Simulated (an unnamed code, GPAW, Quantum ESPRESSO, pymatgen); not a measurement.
# Which functional reproduces the cell of V3Si?, part 2 of 2

The experiment: a structure determination of V3Si (Physica Status Solidi, Sectio A: Applied Research 44 499 1977; from the Crystallography Open Database) gives coordinates of symmetry Pm-3n and, in the standard setting, a = 4.7249 Å; the temperature isn't stated. Of 3 other database entries left by a screen for date, conditions and known doubts (one for each paper, copies merged, outliers from papers on other subjects dropped), 3 agree within 0.3 % on the edges; their volumes differ by -0.2 to +0.8 %. An edge of 4.7243 Å at 300 K is reported in arxiv:2309.11055. The runs start from another database entry of the same phase, one of these (a = 4.7320 Å). The calculations give a static lattice, without the thermal and zero-point expansion that the measured cell holds, so a cell somewhat smaller than measured can be the better one. How near does each level of theory come, and at what cost?

Plane-wave DFT relaxations.

So far, conv a (Å): step 2 (PBE, the base run) 4.70; step 3 (LDA) 4.61; step 4 (PBEsol) 4.65.

## Step 5: RPBE

Level of this step: DFT, RPBE, plane waves, PAW files of the set soft_1, scalar-relativistic, ferromagnetic start, cell and ions relaxed at zero pressure, no thermal or zero-point expansion; PAW set soft_1 (unnamed code).

RPBE strengthens the exchange enhancement, which loosens bonds further than PBE does.

Contents of input.yaml:

```yaml
crystal:
  lattice:
    - [4.732, 0.0, 0.0]
    - [0.0, 4.732, 0.0]
    - [0.0, 0.0, 4.732]
  atoms:
    - { symbol: V, position: [0.25, 0.0, 0.5], spin: 2.0 }
    - { symbol: V, position: [0.5, 0.75, 0.0], spin: 2.0 }
    - { symbol: V, position: [0.75, 0.0, 0.5], spin: 2.0 }
    - { symbol: V, position: [0.5, 0.25, 0.0], spin: 2.0 }
    - { symbol: V, position: [0.0, 0.5, 0.75], spin: 2.0 }
    - { symbol: V, position: [0.0, 0.5, 0.25], spin: 2.0 }
    - { symbol: Si, position: [0.0, 0.0, 0.0] }
    - { symbol: Si, position: [0.5, 0.5, 0.5] }
magnetization:
  spin_polarized: true
kpoints:
  mp_grid: { grid: [7, 7, 7] }
scf:
  occupations: { method: fermi_dirac, width: 0.05 }
hamiltonian:
  xc: rpbe
  pseudopotentials: { kind: paw, paw: { folder: soft_1 } }
relax:
  f_tol: 0.01
  max_steps: 60
  cell: { stress_tol: 0.02 }
output:
  forces: true
  stress: true
```

On the command line:

```console
$ dft run input.yaml --threads 4 --pin off --max-ram 16384MiB --backend cpu --events-out ev --progress --plain --runs-dir out
```

Numbers of over 12 decimals in the logs are rounded to 6 here.

What it wrote:

```text
[...]
Crystal: 8 atoms, lattice volume = 105.958 Å³
Basis set: ecut = 420 eV, 2103 PW (Γ), exchange–correlation on 64×64×64 points (8 copies of the dense FFT grid, shifted against one another)
Bands: 59, of which v1, the nominal top of the filled ones, is band 43 counted from 1 (42 counted from 0)
Symmetry: 48 space group operations
[...]
- [0, 0.0, 4.734970]
  atoms:
    - { symbol: V, position: [0.250000, 0, 0.500000] }
    - { symbol: V, position: [0.500000, 0.75, 0] }
    - { symbol: V, position: [0.75, 0, 0.500000] }
    - { symbol: V, position: [0.500000, 0.250000, 0] }
    - { symbol: V, position: [0, 0.500000, 0.75] }
    - { symbol: V, position: [0, 0.500000, 0.250000] }
    - { symbol: Si, position: [0, 0, 0] }
    - { symbol: Si, position: [0.500000, 0.500000, 0.500000] }
[key lines of the parts left out:]
SCF converged after 9 iterations
Magnetization: -0.0000 μB (43.0000 up, 43.0000 down)
Free energy (F): -18782.405434 eV
Fermi energy:    15.536121 eV
P = ⅓ Tr σ = -0.0120 GPa (-0.120 kbar)
```

It took 17 s on 4 threads of Arm Neoverse V1, shared host; peak memory 0.58 GiB; 65 s of CPU time.

Conventional cell: a = 4.7350 Å (+0.21 %); volume 13.270 Å³ an atom; the starting moments died out.

RPBE: volume error +0.6 %, against -1.5 % for PBE; the edges move by 0.71 % at most.

## Step 6: PBE (GPAW)

Another program, GPAW, with other potentials tests how much of the PBE result belongs to the implementation.

An ASE script drives it: GPAW 26.7.0, plane waves to 700 eV, k-mesh 7×7×7, Fermi–Dirac 0.05 eV, symmetry fixed, BFGS on atoms and cell to 0.01 eV/Å.

On the command line:

```console
$ OMP_NUM_THREADS=1 mpirun -n 4 gpaw python run.py > run.log
```

What it wrote:

```text
Step     Time          Energy          fmax
BFGS:    0 --:--:--      -65.579127        0.189321
BFGS:    1 --:--:--      -65.580595        0.173823
BFGS:    2 --:--:--      -65.588364        0.002657
converged: True
cell: [ 4.7125  4.7125  4.7125 90.     90.     90.    ]
pressure (GPa): 0.033
```

Conventional cell: a = 4.7125 Å (-0.26 %); volume 13.082 Å³ an atom; the starting moments died out.

PBE (GPAW): volume error -0.8 %, against -1.5 % for PBE; the edges move by 0.23 % at most; the session doesn't test why, and the cutoff of that run wasn't checked.

## Step 7: PBE-D3(BJ)

A dispersion term is added to PBE, to see how much it pulls the cell in.

Edit input.yaml of step 5 so:

```diff
@@ -21,4 +21,5 @@
 hamiltonian:
-  xc: rpbe
+  xc: pbe
   pseudopotentials: { kind: paw, paw: { folder: soft_1 } }
+  dispersion: d3bj
 relax:
```

On the command line:

```console
$ dft run input.yaml --threads 4 --pin off --max-ram 16384MiB --backend cpu --events-out ev --progress --plain --runs-dir out
```

What it wrote:

```text
[...]
Crystal: 8 atoms, lattice volume = 105.958 Å³
Basis set: ecut = 420 eV, 2103 PW (Γ), exchange–correlation on 64×64×64 points (8 copies of the dense FFT grid, shifted against one another)
Bands: 59, of which v1, the nominal top of the filled ones, is band 43 counted from 1 (42 counted from 0)
Symmetry: 48 space group operations
[...]
- [4.635106, 0, 0]
    - [0, 4.635106, 0]
    - [0, 0, 4.635106]
  atoms:
    - { symbol: V, position: [0.25, 0, 0.5] }
    - { symbol: V, position: [0.5, 0.75, 0] }
    - { symbol: V, position: [0.75, 0, 0.5] }
    - { symbol: V, position: [0.5, 0.25, 0] }
    - { symbol: V, position: [0, 0.5, 0.75] }
    - { symbol: V, position: [0, 0.5, 0.25] }
    - { symbol: Si, position: [0, 0, 0] }
    - { symbol: Si, position: [0.5, 0.5, 0.5] }
[key lines of the parts left out:]
SCF converged after 10 iterations
Magnetization: 0.0000 μB (43.0000 up, 43.0000 down)
Free energy (F): -18755.147194 eV
Fermi energy:    16.590310 eV
P = ⅓ Tr σ = -0.0064 GPa (-0.064 kbar)
```

Run time: 26 s. Hardware: 4 threads; peak memory 0.58 GiB.

Conventional cell: a = 4.6351 Å (-1.90 %); volume 12.448 Å³ an atom; the starting moments died out.

PBE-D3(BJ): volume error -5.6 %, against -1.5 % for PBE; the edges move by 1.42 % at most.

## Step 8: PBE-D4

Semilocal functionals miss long-range dispersion, so an attractive term is added, which should shrink the cell. D4 scales its coefficients with the atomic charges, which D3 doesn't.

Edit input.yaml of step 7 so:

```diff
@@ -23,3 +23,3 @@
   pseudopotentials: { kind: paw, paw: { folder: soft_1 } }
-  dispersion: d3bj
+  dispersion: d4
 relax:
```

What it wrote:

```text
[...]
Crystal: 8 atoms, lattice volume = 105.958 Å³
Basis set: ecut = 420 eV, 2103 PW (Γ), exchange–correlation on 64×64×64 points (8 copies of the dense FFT grid, shifted against one another)
Bands: 59, of which v1, the nominal top of the filled ones, is band 43 counted from 1 (42 counted from 0)
Symmetry: 48 space group operations
[...]
- [0, 0.0, 4.664246]
  atoms:
    - { symbol: V, position: [0.250000, 0, 0.500000] }
    - { symbol: V, position: [0.500000, 0.75, 0] }
    - { symbol: V, position: [0.75, 0, 0.500000] }
    - { symbol: V, position: [0.500000, 0.250000, 0] }
    - { symbol: V, position: [0, 0.500000, 0.75] }
    - { symbol: V, position: [0, 0.500000, 0.250000] }
    - { symbol: Si, position: [0, 0, 0] }
    - { symbol: Si, position: [0.500000, 0.500000, 0.500000] }
[key lines of the parts left out:]
SCF converged after 9 iterations
Magnetization: 0.0000 μB (43.0000 up, 43.0000 down)
Free energy (F): -18752.992468 eV
Fermi energy:    16.241585 eV
P = ⅓ Tr σ = -0.0012 GPa (-0.012 kbar)
```

It took 26 s on 4 threads; peak memory 0.58 GiB; 100 s of CPU time.

Conventional cell: a = 4.6643 Å (-1.28 %); volume 12.684 Å³ an atom; the starting moments died out.

PBE-D4: volume error -3.8 %, against -1.5 % for PBE; the edges move by 0.80 % at most.

## Step 9: Side by side

| run | Δa (%) | ΔV (%) | wall time |
| --- | --- | --- | --- |
| PBE | -0.49 | -1.5 | 24 s |
| LDA | -2.49 | -7.3 | 28 s |
| PBEsol | -1.58 | -4.7 | 25 s |
| RPBE | +0.21 | +0.6 | 17 s |
| PBE (GPAW) | -0.26 | -0.8 | – |
| PBE-D3(BJ) | -1.90 | -5.6 | 26 s |
| PBE-D4 | -1.28 | -3.8 | 26 s |

The unnamed code times are on 4 threads of Arm Neoverse V1, shared host.

## Step 10: Summary of results

```json
{"measured volume": "13.185 Å³ an atom", "range over the levels shown, base settings": "-7.3 to +0.6 %", "a, RPBE": "4.7350 Å (measured 4.7249 Å)"}
```

**Reading.** Among the levels shown here at base settings, second runs of a level in another program or with other potentials apart, nearest the measured volume is RPBE (+0.6 %) and furthest LDA (-7.3 %). Thermal and zero-point motion add to the measured volume, from a few tenths of a percent in stiff or open networks to a few percent in soft salts, soft metals and crystals of the lightest elements, and a static lattice lacks it, so the fair target lies somewhat below the measured value, by an amount that wasn't calculated. The other entries differ from the reference by up to 0.8 % in volume. The order among levels that lie close together is therefore not settled, and convergence was looked at for the base level at most. Even PBE lies below the measured volume. Dispersion changes the volume by -4.1 points in PBE-D3(BJ) and -2.3 points in PBE-D4. Pairwise terms ignore metallic screening; in a metal they tend to overbind, and a gain from them may be a cancelling of errors. PBE (GPAW) lands +0.7 points from the PBE run in the unnamed code; the session doesn't test why, and the cutoff of that run wasn't checked. Among the unnamed-code levels shown, wall times run from 17 s (RPBE) to 28 s (LDA); they depend on the number of relaxation steps and on a shared host as well as on the functional. The series held 17 more runs that this account leaves out, of which 6 used unsound settings on purpose. Their results may lie outside the ranges given here.

[Logs are printed without paths, hosts, clocks, repeated set-up lines and the standing remarks that a program may print on its own settings, such as how far it seeks lower states.]

[Hosts, paths, dates, database ids (printed as entryN), source tags and the programs' standing remarks are cut or masked in the printed files.]

[Quantum ESPRESSO's closing line is left out.]

[This study's Quantum ESPRESSO runs used version 7.5.]
